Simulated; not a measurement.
# Charge state −1 of Te_O in ZrO2 (Pca2_1)

How does the lattice of ZrO2 (Pca2_1) respond to Te_O at charge −1, and which states lie at the filling edge? The model is a cell of 96 host atoms with 1 O taken out and 1 Te put in.

Main program and level: unnamed code; plane-wave PAW DFT, PBEsol and r2SCAN; relaxation and single points of a defect supercell at fixed charge in a uniform background.

This is a report of a sequence of runs, with most program output left out.

## (1) The structure

The cell holds 96 atoms: 32 Zr, 63 O and 1 Te. Cell: a = 10.514 Å, b = 11.386 Å, c = 10.141 Å, α = 90.0°, β = 90.0°, γ = 62.5°. It derives from ZrO2 (space group Pca2_1). Nearest the centre at fractional (0.269, 0.731, 0.500): Te48 at 0.00 Å, Zr4 at 2.13 Å, Zr32 at 2.13 Å, Zr29 at 2.24 Å, Zr1 at 2.25 Å, O41 at 2.53 Å, O9 at 2.54 Å, O33 at 2.54 Å. The cell carries charge −1.

Screening for the image-charge correction: ε∞ = (5.41, 5.73, 5.43), ε0 = (22.67, 29.02, 27.41), from a response run on this crystal (DFPT, PBEsol) at that run's own cell.

The cell's shortest repeat is 10.1 Å.

The total moment is held at 1 μB.

## (2) Geometry, PBEsol

Each atom starts 0.05 Å or so off its site in a random direction. Forces are taken at one point at (¼, ¼, ¼). The cell holds 1 electron more than the neutral one, with a uniform background that keeps it neutral on the whole. The electron count is odd, so at least one spin is unpaired; this run locks the moment at 1 μB.

Input file qm1_M1.relax/input.yaml:

```yaml
crystal:
  lattice:
    - [10.51374464, 0.0, 0.0]
    - [5.25687232, 10.1001496, 0.0]
    - [0.0, 0.0, 10.14110943]
  atoms:
    - { symbol: Zr, position: [0.08243083, 0.86641349, 0.37366261] }
    - { symbol: Zr, position: [0.33243083, 0.36641349, 0.37366261] }
    - { symbol: Zr, position: [0.19884432, 0.13358651, 0.37366261] }
    - { symbol: Zr, position: [0.44884432, 0.63358651, 0.37366261] }
    - { symbol: Zr, position: [0.16756917, 0.63358651, 0.12366261] }
[... 2 atom lines left out ...]
    - { symbol: Zr, position: [0.30115568, 0.86641349, 0.12366261] }
    - { symbol: O, position: [0.2504575, 0.73094175, 0.25003859] }
[... 1 atom line left out ...]
    - { symbol: O, position: [0.20105873, 0.96502243, 0.30429929] }
    - { symbol: O, position: [0.45105873, 0.46502243, 0.30429929] }
    - { symbol: O, position: [0.16608115, 0.53497757, 0.30429929] }
    - { symbol: O, position: [0.41608115, 0.03497757, 0.30429929] }
[... 1 atom line left out ...]
    - { symbol: O, position: [0.48139925, 0.76905825, 0.25003859] }
[... 7 atom lines left out ...]
    - { symbol: O, position: [0.26860075, 0.73094175, 3.859e-05] }
    - { symbol: Zr, position: [0.08243083, 0.86641349, 0.87366261] }
[... 2 atom lines left out ...]
    - { symbol: Zr, position: [0.44884432, 0.63358651, 0.87366261] }
    - { symbol: Zr, position: [0.16756917, 0.63358651, 0.62366261] }
[... 2 atom lines left out ...]
    - { symbol: Zr, position: [0.30115568, 0.86641349, 0.62366261] }
    - { symbol: O, position: [0.2504575, 0.73094175, 0.75003859] }
[... 1 atom line left out ...]
    - { symbol: O, position: [0.20105873, 0.96502243, 0.80429929] }
    - { symbol: O, position: [0.45105873, 0.46502243, 0.80429929] }
    - { symbol: O, position: [0.16608115, 0.53497757, 0.80429929] }
[... 2 atom lines left out ...]
    - { symbol: O, position: [0.48139925, 0.76905825, 0.75003859] }
    - { symbol: O, position: [0.08391885, 0.96502243, 0.55429929] }
    - { symbol: O, position: [0.33391885, 0.46502243, 0.55429929] }
    - { symbol: O, position: [-0.0004575, 0.76905825, 0.50003859] }
[... 1 atom line left out ...]
    - { symbol: O, position: [0.04894127, 0.53497757, 0.55429929] }
    - { symbol: O, position: [0.29894127, 0.03497757, 0.55429929] }
    - { symbol: O, position: [0.01860075, 0.23094175, 0.50003859] }
    - { symbol: Te, position: [0.26860075, 0.73094175, 0.50003859] }
    - { symbol: Zr, position: [0.58243083, 0.86641349, 0.37366261] }
[... 2 atom lines left out ...]
    - { symbol: Zr, position: [0.94884432, 0.63358651, 0.37366261] }
[... 8 atom lines left out ...]
    - { symbol: O, position: [0.66608115, 0.53497757, 0.30429929] }
    - { symbol: O, position: [0.91608115, 0.03497757, 0.30429929] }
[... 1 atom line left out ...]
    - { symbol: O, position: [0.98139925, 0.76905825, 0.25003859] }
[... 12 atom lines left out ...]
    - { symbol: Zr, position: [0.66756917, 0.63358651, 0.62366261] }
    - { symbol: Zr, position: [0.91756917, 0.13358651, 0.62366261] }
    - { symbol: Zr, position: [0.55115568, 0.36641349, 0.62366261] }
    - { symbol: Zr, position: [0.80115568, 0.86641349, 0.62366261] }
[... 4 atom lines left out ...]
    - { symbol: O, position: [0.66608115, 0.53497757, 0.80429929] }
    - { symbol: O, position: [0.91608115, 0.03497757, 0.80429929] }
[... 1 atom line left out ...]
    - { symbol: O, position: [0.98139925, 0.76905825, 0.75003859] }
[... 2 atom lines left out ...]
    - { symbol: O, position: [0.4995425, 0.76905825, 0.50003859] }
[... 1 atom line left out ...]
    - { symbol: O, position: [0.54894127, 0.53497757, 0.55429929] }
    - { symbol: O, position: [0.79894127, 0.03497757, 0.55429929] }
    - { symbol: O, position: [0.51860075, 0.23094175, 0.50003859] }
    - { symbol: O, position: [0.76860075, 0.73094175, 0.50003859] }
  host:
    repeats: [2, 1, 2]
    atoms:
      - { symbol: Zr, position: [0.16486166, 0.86641349, 0.74732522] }
      - { symbol: Zr, position: [0.66486166, 0.36641349, 0.74732522] }
      # ... 22 more atoms of the perfect host
total_charge: -1
basis:
  ecutwfc: 420
  xc_grid: 2
hamiltonian:
  xc: pbesol
  pseudopotentials: { kind: paw, paw: { folder: soft_1 }, xc_functional: pbe }
kpoints:
  mp_grid: { grid: [1, 1, 1], shift: [0.25, 0.25, 0.25] }
magnetization:
  spin_polarized: true
  initial_magnetization: 1
  spin_locking: { lock_magnetization: hard }
scf:
  occupations: { method: fixed }
  max_iter: 100
output:
  forces: true
  charged_corrections:
    epsilon: [5.41, 5.73, 5.43]
    static_epsilon: [22.67, 29.02, 27.41]
    defect_position: [0.268601, 0.730942, 0.500039]
relax:
  f_tol: 0.02
  max_steps: 80
  random_displacement: { amplitude: 0.05, seed: 4943 }
checkpoint:
  write: "../qm1_M1.relax.run"
  compress: false
  write_wavefunctions: true
  write_every: 100000
```

Launch:

```bash
$ dft run input.yaml --threads 8 --pin off --max-ram 22609MiB --backend cpu --events-out ev --progress --plain --runs-dir out
```

Run time: 7.3 min. Hardware: 8 threads of Arm Neoverse V2, shared host; peak memory 5.7 GiB; 56 min of CPU time.

The steps of the relaxation:

```csv
step,energy less that of the first step (eV),largest force component (eV/Å)
1,0.0000,12.3034
2,-7.3423,5.4771
3,-11.3689,1.4890
4,-12.2421,0.7376
5,-12.6146,0.5690
6,-12.8624,0.4132
7,-12.9495,1.0335
8,-13.0553,0.5815
9,-13.1035,0.6267
10,-13.1362,0.1432
11,-13.1424,0.0874
12,-13.1450,0.0281
13,-13.1453,0.0108
```

The atoms that moved most (Å, from the sites as typed, ahead of the random displacement, the mean shift of all atoms taken out):

```csv
atom,dx,dy,dz,length
O93,0.342,-0.463,-0.562,0.804
Zr32,0.110,0.570,0.524,0.782
Te48,0.440,-0.315,0.419,0.684
O91,0.319,-0.372,-0.337,0.594
Zr4,0.267,-0.136,-0.448,0.539
O35,-0.096,0.059,0.514,0.526
O61,0.156,-0.138,-0.389,0.441
Zr29,-0.268,-0.115,0.224,0.368
```

The largest force component ends at 0.0108 eV/Å, within the tolerance of 0.02 eV/Å. The energy fell by 13.15 eV, counted from the randomly displaced start.

Neighbours of Te48 at the end:

```csv
atom,distance (Å)
O33,2.543
Zr4,2.593
Zr29,2.635
O91,2.639
Zr32,2.729
O93,2.831
O42,2.836
Zr1,2.901
O41,2.925
```

## (3) Levels and charges at this geometry

The relaxed structure is kept and the sampling changed to a 2×2×2 shifted mesh. This run also reports how far each state near the gap is spread, and the spin density at the nuclei.

The sampling is now a 2×2×2 shifted mesh.

Input file qm1_M1.point/input.yaml:

```yaml
crystal:
  checkpoint: "../qm1_M1.relax.run"
  host: checkpoint
total_charge: -1
basis:
  ecutwfc: 420
  xc_grid: 2
hamiltonian:
  xc: pbesol
  pseudopotentials: { kind: paw, paw: { folder: soft_1 }, xc_functional: pbe }
kpoints:
  mp_grid: { grid: [2, 2, 2], shift: [0.5, 0.5, 0.5] }
magnetization:
  spin_polarized: true
  initial_magnetization: 1
  spin_locking: { lock_magnetization: hard }
scf:
  occupations: { method: fermi_dirac, width: 0.01 }
  max_iter: 100
output:
  forces: true
  eigenvalues: true
  charged_corrections:
    epsilon: [5.41, 5.73, 5.43]
    static_epsilon: [22.67, 29.02, 27.41]
    defect_position: [0.268601, 0.730942, 0.500039]
  eigenstates: { localisation: true }
  populations: true
  efg: {}
  band_densities: [{ bands: [v1, v1] }, { bands: [c1, c1] }]
  write_density: true
  write_potential: true
  volumetric_format: npy
checkpoint:
  read: "../qm1_M1.relax.run"
  write: "../qm1_M1.point.run"
  compress: false
  write_wavefunctions: false
  write_every: 100000
```

It took 5 min on 8 threads; peak memory 15 GiB; 36 min of CPU time.

Under PBEsol at a 2×2×2 shifted mesh the largest force component on this structure is 0.05 eV/Å.

States next to the filling edge at the first k-point, on the run's own zero (eigenstates.tsv). The participation number counts the atoms that a state is spread over, of 96; bands count from 0.

```csv
spin,band,energy (eV),occupation,participation,largest share on,share
down,383,11.186,1.00,31.3,O60,0.08
down,384,11.230,1.00,35.4,O69,0.06
down,385,11.267,1.00,26.6,O65,0.08
down,386,12.518,1.00,5.9,Te48,0.37
down,387,12.677,1.00,6.1,Te48,0.37
down,388,12.869,1.00,6.7,Te48,0.34
down,389,15.069,0.00,30.5,Zr32,0.10
down,390,15.272,0.00,44.8,Zr26,0.07
down,391,15.328,0.00,25.7,Zr7,0.12
down,392,15.383,0.00,39.8,Zr79,0.08
down,393,15.444,0.00,46.6,Zr30,0.07
up,384,11.227,1.00,35.3,O69,0.06
up,385,11.264,1.00,26.9,O65,0.08
up,386,12.488,1.00,6.1,Te48,0.36
up,387,12.664,1.00,6.1,Te48,0.37
up,388,12.855,1.00,6.8,Te48,0.33
up,389,14.726,1.00,13.0,Zr27,0.19
up,390,15.225,0.00,37.2,Zr79,0.07
up,391,15.315,0.00,27.4,Zr7,0.11
up,392,15.360,0.00,40.1,Zr79,0.09
up,393,15.426,0.00,49.0,Zr30,0.06
up,394,15.492,0.00,52.7,Zr77,0.05
```

Under PBEsol at the first k-point of a 2×2×2 shifted mesh, the highest filled state is spin up, spread over 13 of 96 atoms, and the lowest empty one, 0.34 eV above it, is spin down, spread over 31 of 96 atoms.

Löwdin populations of the atoms near the centre, and their excess over far atoms of the same element, which can also hold differences between inequivalent host sites (the log counts sites from 0):

```csv
atom,distance from the centre (Å),electrons,excess
Te48,0.69,15.801,-
Zr1,2.23,10.665,0.051
O9,2.49,6.666,0.003
O41,2.56,6.664,0.001
Zr29,2.60,10.821,0.208
O43,2.61,6.672,0.010
Zr4,2.64,10.873,0.260
O33,2.81,6.681,0.019
```

The largest moments in the atoms' spheres: Zr27 0.11, Zr32 0.08, Zr73 0.01, O46 0.01, O82 0.01, O39 0.01 μB.

Contact couplings A = (2/3) μ0 ge μB gN μN ρs / (2S h), for each element's most abundant magnetic isotope:

```csv
atom,isotope,distance from the centre (Å),contact spin density (e/Å³),A (MHz)
Zr27,91Zr,5.89,-0.413,25.5
Zr32,91Zr,2.88,0.297,-18.4
Te48,125Te,0.69,-0.0441,9.3
Zr74,91Zr,6.56,0.142,-8.8
Zr4,91Zr,2.64,0.101,-6.2
O82,17O,5.69,0.0646,-5.8
Zr26,91Zr,5.44,0.0903,-5.6
Zr1,91Zr,2.23,-0.0423,2.6
Zr78,91Zr,4.51,-0.0411,2.5
Zr7,91Zr,6.73,0.0355,-2.2
```

Spin density in the ac plane at fractional y = 0.731, through the centre, with atoms of O and Te within 0.45 Å of it.

Ten even steps from '_' (-1.77 × 1e-3 e/Å³) to '@' (3.39 × 1e-3 e/Å³), each cell a mean:
```
--------======++==----------====------==------==----------==
--------====----------------------==++**++------------------
--------------------==****==----==**%%@@##==----------==----
--------------------==**##++====++##@@%%**------------------
==----------::==++----------::--++####++======------------==
----------**@@==::------==++==__::++++==--%%%%%%++==--------
----------==**==::--------++%%--..--====--==++@@**==--------
------------------::::----==++++----====------======--------
----------------::..__..::--======--==++==------------------
--------------====--..__..--======--======------------------
--------------==++**--::::----------------------------------
------------------====--------::..------------::------------
------------::----====--------::..::------------------------
--------------------------------::::------------------------
--------------------====++++----------==--------------------
--------------------==**@@##==------------------------------
--------------::==----++##**==------------------------------
------------++++##++----==----------------------------------
----------==****--==----------====--------------------------
--------======----------------------------------------------
------====------------====----------====--------------------
--------==------------====----------====--------------------
--==------------==------------------------------------------
--==----------==**------------::::------------------------==
```
Columns run along a (10.5 Å), rows up along c (10.1 Å). Atoms in or near the plane, at fractional coordinates: O at (0.25, 0.25), O at (0.00, 0.01), O at (0.27, 0.01), O at (0.23, 0.77), O at (0.48, 0.74), O at (0.00, 0.51), Te at (0.33, 0.54), O at (0.75, 0.25), O at (0.98, 0.26), O at (0.49, 0.99), O at (0.76, 0.00), O at (0.75, 0.75), O at (0.97, 0.76), O at (0.55, 0.47) and more.

Valence density in the ac plane at fractional y = 0.731, through the centre, with atoms of O and Te within 0.45 Å of it. It is the smooth field of the valence electrons, not physical close to the nuclei.

Values in units of 1e0 e/Å³, 13 rows by 16 columns, each cell a mean:
```
1.4 0.4 0.2 0.9 2.3 0.7 0.3 1.0 2.0 0.5 0.2 1.2 3.2 0.9 0.3 0.7
0.2 0.1 0.2 0.4 0.4 0.4 0.7 0.4 0.3 0.1 0.1 0.2 0.3 0.2 0.3 0.3
1.8 0.3 0.5 3.9 2.9 0.4 0.4 0.9 1.1 0.3 0.3 2.2 2.5 0.4 0.5 2.5
1.6 0.3 0.4 2.1 1.5 0.3 0.2 1.4 2.2 0.5 0.4 3.1 3.6 0.4 0.4 2.1
0.3 0.3 0.2 0.3 0.5 0.6 0.3 0.2 0.3 0.3 0.4 0.4 0.4 0.2 0.1 0.2
1.6 0.6 0.2 0.5 4.0 5.8 0.8 0.2 0.4 0.5 0.3 0.5 1.8 0.8 0.2 0.5
3.1 1.0 0.2 0.4 2.4 3.4 0.6 0.5 4.0 3.4 0.4 1.1 5.6 2.2 0.3 1.0
0.4 0.2 0.1 0.2 0.3 0.3 0.2 0.4 2.1 1.9 0.3 0.3 0.8 0.5 0.4 0.4
0.6 0.2 0.1 0.6 0.9 0.3 0.2 0.3 0.3 0.2 0.1 0.5 0.7 0.3 0.4 0.6
2.6 0.5 0.3 3.0 5.2 0.9 0.2 1.1 1.8 0.4 0.3 2.9 5.0 0.7 0.3 1.6
0.7 0.4 0.3 0.9 1.3 0.3 0.2 0.7 1.3 0.5 0.4 1.2 1.8 0.4 0.1 0.5
0.5 0.4 0.4 0.4 0.6 0.2 0.1 0.2 0.3 0.6 0.7 0.3 0.4 0.2 0.1 0.3
3.4 0.8 0.3 1.9 5.3 1.3 0.2 0.8 1.8 0.7 0.4 1.6 4.2 1.0 0.2 1.4
```
Columns run along a (10.5 Å), rows up along c (10.1 Å). Atoms in or near the plane, at fractional coordinates: O at (0.25, 0.25), O at (0.00, 0.01), O at (0.27, 0.01), O at (0.23, 0.77), O at (0.48, 0.74), O at (0.00, 0.51), Te at (0.33, 0.54), O at (0.75, 0.25), O at (0.98, 0.26), O at (0.49, 0.99), O at (0.76, 0.00), O at (0.75, 0.75), O at (0.97, 0.76), O at (0.55, 0.47) and more.

Electrostatic potential energy in the ac plane at fractional y = 0.731, through the centre, with atoms of O and Te within 0.45 Å of it. With pseudopotentials it is smooth inside the atoms' cores, unlike the true potential.

Values in eV, 13 rows by 16 columns, each cell a mean:
```
  0  12  13   7  -6   7   8   4  -7  11  13   4 -12   5   9   8
 14  13  13  13  13   3  -8   5  14  13  12  13  14   8   4  10
 -3  14  12 -17 -12   9   4   4   3  14  13  -5  -7  12  10 -10
 -2  11  11  -4   1  14  14   1  -9  11  11 -12 -15  13  13  -5
 11   5   8  12   4   2  12  15  12   5   2  10  13  12  11  13
 -1   8  12   4 -10  -4  -3  14  12   6   6   9  -2   7  13  11
-16   6  15   7 -11 -10   2  12 -16 -14  13   4 -23  -6  13   6
 12  14  12  13  11  10  11  11  -4  -2  13  14   8   7   1   7
 10  14  13  10   7  12   7   7  13  14  13  12  10   9   1   5
-14  12  13 -12 -23   7  11   2  -6  13  14 -11 -22   8  12  -3
  8   7   5   6   3  13  13   9   0   7   6   3  -2  12  13  12
 11   4   1  10  11  13  13  15  11  -3  -8   8  13  13  12  14
-19   6  12  -4 -23   3  14   9  -4   6   6  -2 -18   5  14   1
```
Columns run along a (10.5 Å; values clipped at the 3rd and 97th percentile), rows up along c (10.1 Å). Atoms in or near the plane, at fractional coordinates: O at (0.25, 0.25), O at (0.00, 0.01), O at (0.27, 0.01), O at (0.23, 0.77), O at (0.48, 0.74), O at (0.00, 0.51), Te at (0.33, 0.54), O at (0.75, 0.25), O at (0.98, 0.26), O at (0.49, 0.99), O at (0.76, 0.00), O at (0.75, 0.75), O at (0.97, 0.76), O at (0.55, 0.47) and more.

## (4) Single point, r2SCAN

r2SCAN on the same structure is run to see how far the result rests on the functional, though not on the errors that semilocal functionals share; the sampling changes too, to one point at (¼, ¼, ¼), so differences hold both changes.

The sampling is now one point at (¼, ¼, ¼).

Input file qm1_M1.r2scan/input.yaml:

```yaml
crystal:
  checkpoint: "../qm1_M1.relax.run"
  host: checkpoint
total_charge: -1
basis:
  ecutwfc: 500
  xc_grid: 2
hamiltonian:
  xc: r2scan
  pseudopotentials: { kind: paw, paw: { folder: soft_1 } }
kpoints:
  mp_grid: { grid: [1, 1, 1], shift: [0.25, 0.25, 0.25] }
magnetization:
  spin_polarized: true
  initial_magnetization: 1
  spin_locking: { lock_magnetization: hard }
scf:
  occupations: { method: fermi_dirac, width: 0.01 }
  max_iter: 100
output:
  forces: true
  eigenvalues: true
  charged_corrections:
    epsilon: [5.41, 5.73, 5.43]
    static_epsilon: [22.67, 29.02, 27.41]
    defect_position: [0.268601, 0.730942, 0.500039]
checkpoint:
  write: "../qm1_M1.r2scan.run"
  compress: false
  write_wavefunctions: false
  write_every: 100000
```

Wall time 2 min (8 threads); peak memory 6.4 GiB.

Under r2SCAN at one point at (¼, ¼, ¼) the largest force component on this structure is 0.21 eV/Å, so it isn't at rest in these settings. Filled and empty levels lie 0.62 eV apart, against 0.34 eV under PBEsol at the same k-points.

The largest moments in the atoms' spheres: Zr27 0.12, Zr32 0.09, O46 0.02, O82 0.02, O39 0.01, Zr73 0.01 μB.

From the caveats of place-levels on the PBEsol run of this state at a 2×2×2 shifted mesh, each cut to its opening words:

- charge −1 (1 μB): it parts from the run at its places by a charge that spreads by about 2 Å along one vector (1.7 Å or more is wide), by its potential at epsilon [5.41, 5.73, [...]
- charge −1 (1 μB): its displacements don't fall off away from the defect: farther atoms stand 0.091 Å off the host's places

## (5) What came out

| Property | Result |
| --- | --- |
| charge | −1 |
| total moment | 1.00 μB, locked in the input |
| energy gained in the first finished relaxation of this state as set up | 13.15 eV, from the randomly displaced start |
| largest displacement from the ideal sites (PBEsol) | 0.80 Å |
| neighbours of Te48 (PBEsol) | O 2.54, Zr 2.59, Zr 2.63, O 2.64, Zr 2.73, O 2.83, O 2.84 Å |
| move of Te48 off its site | 0.68 Å |
| highest filled state at the first k-point | spin up, spread over 13 of 96 atoms |
| lowest empty state at the first k-point | 0.34 eV above it, spin down, spread over 31 of 96 atoms |

**Reading.** At charge −1 the cell relaxes by 13.15 eV from its start (a figure that depends in part on that start) in its first finished relaxation; after the last one (PBEsol) atoms stand up to 0.80 Å from the ideal sites; at the first k-point the highest filled state is spread over 13 of 96 atoms and the lowest empty one lies 0.34 eV above it. place-levels (PBEsol) holds charge −1 at 1 μB, and puts (0/−1) at 3.57 eV above the valence top, with a gap of 3.86 eV. The energy fell by 13.145 eV from the randomly displaced start; against the sites as typed, O93 ends farthest off, by 0.80 Å, once the mean shift is taken out. Te48 ends 0.69 Å from where it was put, so the defect's name tells the start alone. Against a neutral run at the same places, place-levels reads the difference in charge as wide (1.99 Å where it is widest against the cell, wide from 1.75 Å); the carrier so read can be that of either run. Limits: PBEsol makes the gap too small and tends to spread out bound carriers; spin–orbit coupling, which can matter with heavy atoms, is left out.

[Logs are printed without paths, hosts, clocks, repeated set-up lines and the standing remarks that a program may print on its own settings, such as how far it seeks lower states.]

[Hosts, paths, dates, database ids (printed as entryN), source tags and the programs' standing remarks are cut or masked in the printed files.]

[A defect's name tells the site on which it was built; relaxed atoms can leave that site.]

[For some hosts the program warned that the k-mesh of the response run may be too coarse for force constants and the static dielectric constant; such warnings are not shown here.]
